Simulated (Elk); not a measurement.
**Energy-loss spectra of ScAl3 at finite momentum**

What would EELS show for ScAl3 at finite q?

Main program and level: Elk 11.2.3 (patched build); DFT, LDA, all-electron APW+lo, Dirac cores, scalar-relativistic bands, RPA, finite momentum transfer.

## 1. Starting point

It takes space group Pm-3m (No. 221, cubic). The conventional cell has a = 4.088 Å, b = 4.088 Å, c = 4.088 Å, α = 90.00°, β = 90.00°, γ = 90.00°. Nearest to Sc lie 12 Al at 2.89 Å. Nearest to Al lie 4 Sc at 2.89 Å and 8 Al at 2.89 Å. Farther neighbours are not listed.

## 2. Ground state

The self-consistent density comes first; it also tells whether there is a gap, which decides the occupations and the need for a Drude term.

This step: DFT, LDA, all-electron APW+lo, Dirac cores, scalar-relativistic bands, ground state (Elk 11.2.3 (patched build)).

elk.in

```
tasks
  0
  120

xctype
  3

nempty
  10

lorbcnd
  .true.

rgkmax
  7.0

swidth
  0.0018375

maxscl
  100

epsengy
  1e-05

sppath
  './'

avec
  7.7248348677 0.0000000000 0.0000000000
  0.0000000000 7.7248348677 0.0000000000
  0.0000000000 0.0000000000 7.7248348677

atoms
  2
  'Sc.in'
  1
  0.0000000000 0.0000000000 0.0000000000   0.000 0.000 0.000
  'Al.in'
  3
  0.5000000000 0.5000000000 0.0000000000   0.000 0.000 0.000
  0.0000000000 0.5000000000 0.5000000000   0.000 0.000 0.000
  0.5000000000 0.0000000000 0.5000000000   0.000 0.000 0.000

ngridk
  6 6 6
```

The run is started by

```
OMP_NUM_THREADS=2 elk
```

Numbers of over 12 decimals in the logs are rounded to 6 here.

Output:

```text
┌─────────────────────────┐
│ Elk code version 11.2.3 │
└─────────────────────────┘

All units are atomic (Hartree, Bohr, etc.)

┌─────────────────────────────────────────────────┐
│ Ground-state run starting from atomic densities │
└─────────────────────────────────────────────────┘

Lattice vectors :
   7.724834868       0.000000000       0.000000000
   0.000000000       7.724834868       0.000000000
   0.000000000       0.000000000       7.724834868

Reciprocal lattice vectors :
  0.8133747083       0.000000000       0.000000000
[...]
muffin-tins (core leakage)
  species : 1 (Sc)
[...]
species : 2 (Al)
[...]
atom 2                    :    11.25177381     (  0.4995500614E-03)
   atom 3                    :    11.25177381     (  0.4995500614E-03)
 total in muffin-tins        :    53.07618976
 total calculated charge     :    59.99845514
 total charge                :    60.00000000
 error                       :   0.1544859342E-02

┌──────────────────────────────┐
│ Self-consistent loop stopped │
└──────────────────────────────┘

Warning : core states of species 2 leak from the muffin-tin :   0.4995500614E-03

Wrote STATE.OUT
[key lines of the parts left out:]
total energy                :     -1488.3411838137
```

The job ended after 14 s (2 threads of Arm Neoverse V2, shared host; peak memory 0.08 GiB; 27 s of CPU time).

This step gave:

| Property | Result |
| --- | --- |
| total energy | -1488 Ha |
| Fermi energy | 7.399 eV |
| DOS at the Fermi level | 2.179 states/eV/cell |

There are states at the Fermi level within the smearing, so the occupations stay smeared.

## 3. Loss at finite momentum

The inverse dielectric function at finite momentum is what electrons and inelastic X-rays measure.

This step: DFT, LDA, all-electron APW+lo, Dirac cores, scalar-relativistic bands, RPA, finite momentum transfer (Elk 11.2.3 (patched build)).

elk.in, as its differences from that of step 2:

```diff
@@ -1,4 +1,12 @@
 tasks
-  0
-  120
+  320
+
+fxctype
+  1
+
+gmaxrf
+  1.5
+
+vecql
+  0.3333333333 0.0000000000 0.0000000000
 
@@ -17,9 +25,7 @@
 swidth
-  0.0018375
+  0.0055124
 
-maxscl
-  100
-
-epsengy
-  1e-05
+wplot
+  400 100 0
+  0.0 1.10248
```

The run is started by

```
OMP_NUM_THREADS=2 elk
```

Output:

```text
┌─────────────────────────────────┐
│ Elk code version 11.2.3 started │
└─────────────────────────────────┘

┌────────────────────┐
│ Current task : 320 │
└────────────────────┘

Info(tddftlr):
 Dielectric tensor written to EPSILON_TDDFT.OUT
 Inverse written to EPSINV_TDDFT.OUT
 q-vector (lattice coordinates) :
  0.3333333333       0.000000000       0.000000000
 q-vector length :   0.2711249027

┌──────────────────┐
│ Elk code stopped │
└──────────────────┘
```

Wall time 97 s (2 threads); peak memory 0.07 GiB; 3.2 min of CPU time.

Read-outs, printed or worked out from the files:

* centre of weight of the strongest loss peak in the window: 16.20 eV

The loss function −Im 1/ε(q,E), q = 0.51 Å⁻¹ has structure finer than the step of the table below, so its rows give means over 1 eV, whole bins alone (the curve runs from 0.075 to 29.6 eV). Peaks (eV: height): 16.2: 9.44.

|q| = 0.51 Å⁻¹. The momentum lies along (1.00, 0.00, 0.00); shown as far as the bands summed reach, 30 eV; sum at mesh points, not converged in k. The loss function −Im 1/ε(q,E), q = 0.51 Å⁻¹ by energy loss; means over each step:

energy loss (eV), loss function −Im 1/ε(q,E), q = 0.51 Å⁻¹ and a bar:
```
        1       0.01 
        2       0.04 
        3       0.05 
        4       0.08 
        5       0.09 
        6       0.10 
        7       0.12 
        8       0.15 #
        9       0.12 
       10       0.16 #
       11       0.22 #
       12       0.31 #
       13       0.48 ##
       14       0.98 ####
       15       2.76 ###########
       16       7.25 ##############################
       17       3.90 ################
       18       1.09 ####
       19       0.49 ##
       20       0.33 #
       21       0.20 #
       22       0.12 
       23       0.11 
       24       0.09 
       25       0.07 
       26       0.06 
       27       0.07 
       28       0.11 
       29       0.14 #
```

## 4. Loss at larger momentum

elk.in, as its differences from that of step 3:

```diff
@@ -10,3 +10,3 @@
 vecql
-  0.3333333333 0.0000000000 0.0000000000
+  1.5000000000 0.0000000000 0.0000000000
 
@@ -29,3 +29,3 @@
   400 100 0
-  0.0 1.10248
+  0.0 1.46997
```

The run is started by

```
OMP_NUM_THREADS=2 elk
```

Output:

```text
┌─────────────────────────────────┐
│ Elk code version 11.2.3 started │
└─────────────────────────────────┘

┌────────────────────┐
│ Current task : 320 │
└────────────────────┘

Info(tddftlr):
 Dielectric tensor written to EPSILON_TDDFT.OUT
 Inverse written to EPSINV_TDDFT.OUT
 q-vector (lattice coordinates) :
   1.500000000       0.000000000       0.000000000
 q-vector length :    1.220062062

┌──────────────────┐
│ Elk code stopped │
└──────────────────┘
```

Elapsed: 96 s, on 2 threads; peak memory 0.07 GiB.

The loss function −Im 1/ε(q,E), q = 2.31 Å⁻¹ has structure finer than the step of the table below, so its rows give means over 0.5 eV, whole bins alone (the curve runs from 0.1000 to 29.6 eV). Peaks (eV: height): 11.40: 0.270, 15.20: 0.326, 16.50: 0.357, 20.40: 0.475, 24.50: 0.540, 28.40: 0.556, 29.00: 0.527.

|q| = 2.31 Å⁻¹. The momentum lies along (1.00, 0.00, 0.00); shown as far as the bands summed reach, 30 eV; sum at mesh points, not converged in k. The loss function −Im 1/ε(q,E), q = 2.31 Å⁻¹ by energy loss; means over each step:

| energy loss (eV) | loss function −Im 1/ε(q,E), q = 2.31 Å⁻¹ |
| --- | --- |
| 0.5 | 0.00559 |
| 1.0 | 0.0127 |
| 1.5 | 0.0340 |
| 2.0 | 0.0230 |
| 2.5 | 0.0275 |
| 3.0 | 0.0334 |
| 3.5 | 0.0503 |
| 4.0 | 0.0671 |
| 4.5 | 0.0879 |
| 5.0 | 0.104 |
| 5.5 | 0.105 |
| 6.0 | 0.117 |
| 6.5 | 0.141 |
| 7.0 | 0.153 |
| 7.5 | 0.164 |
| 8.0 | 0.175 |
| 8.5 | 0.157 |
| 9.0 | 0.199 |
| 9.5 | 0.212 |
| 10.0 | 0.198 |
| 10.5 | 0.162 |
| 11.0 | 0.200 |
| 11.5 | 0.244 |
| 12.0 | 0.222 |
| 12.5 | 0.231 |
| 13.0 | 0.224 |
| 13.5 | 0.173 |
| 14.0 | 0.139 |
| 14.5 | 0.198 |
| 15.0 | 0.256 |
| 15.5 | 0.274 |
| 16.0 | 0.264 |
| 16.5 | 0.334 |
| 17.0 | 0.320 |
| 17.5 | 0.313 |
| 18.0 | 0.272 |
| 18.5 | 0.252 |
| 19.0 | 0.270 |
| 19.5 | 0.269 |
| 20.0 | 0.402 |
| 20.5 | 0.439 |
| 21.0 | 0.357 |
| 21.5 | 0.292 |
| 22.0 | 0.248 |
| 22.5 | 0.215 |
| 23.0 | 0.257 |
| 23.5 | 0.343 |
| 24.0 | 0.450 |
| 24.5 | 0.499 |
| 25.0 | 0.399 |
| 25.5 | 0.363 |
| 26.0 | 0.314 |
| 26.5 | 0.287 |
| 27.0 | 0.354 |
| 27.5 | 0.373 |
| 28.0 | 0.465 |
| 28.5 | 0.471 |
| 29.0 | 0.473 |

## 5. What came out

- centre of weight of the strongest loss peak in the window (loss at finite momentum, q = 0.51 per Å): 16.2 eV

In words: At q = 0.51 Å⁻¹ the loss function has distinct maxima near 16.2 eV. Heights and fine structure depend on the k-mesh and the broadening typed. The window ends at 30 eV, and stronger loss can lie above it. Besides steps told in other documents, this task had 3 runs with a known fault of program or setting; those not told in a step above aren't shown.

[Machine, clock and banner lines and Python warnings are left out of the logs.]

[Logs are printed without paths, hosts, clocks, repeated set-up lines and the standing remarks that a program may print on its own settings, such as how far it seeks lower states.]

[Hosts, paths, dates, database ids (printed as entryN), source tags and the programs' standing remarks are cut or masked in the printed files.]
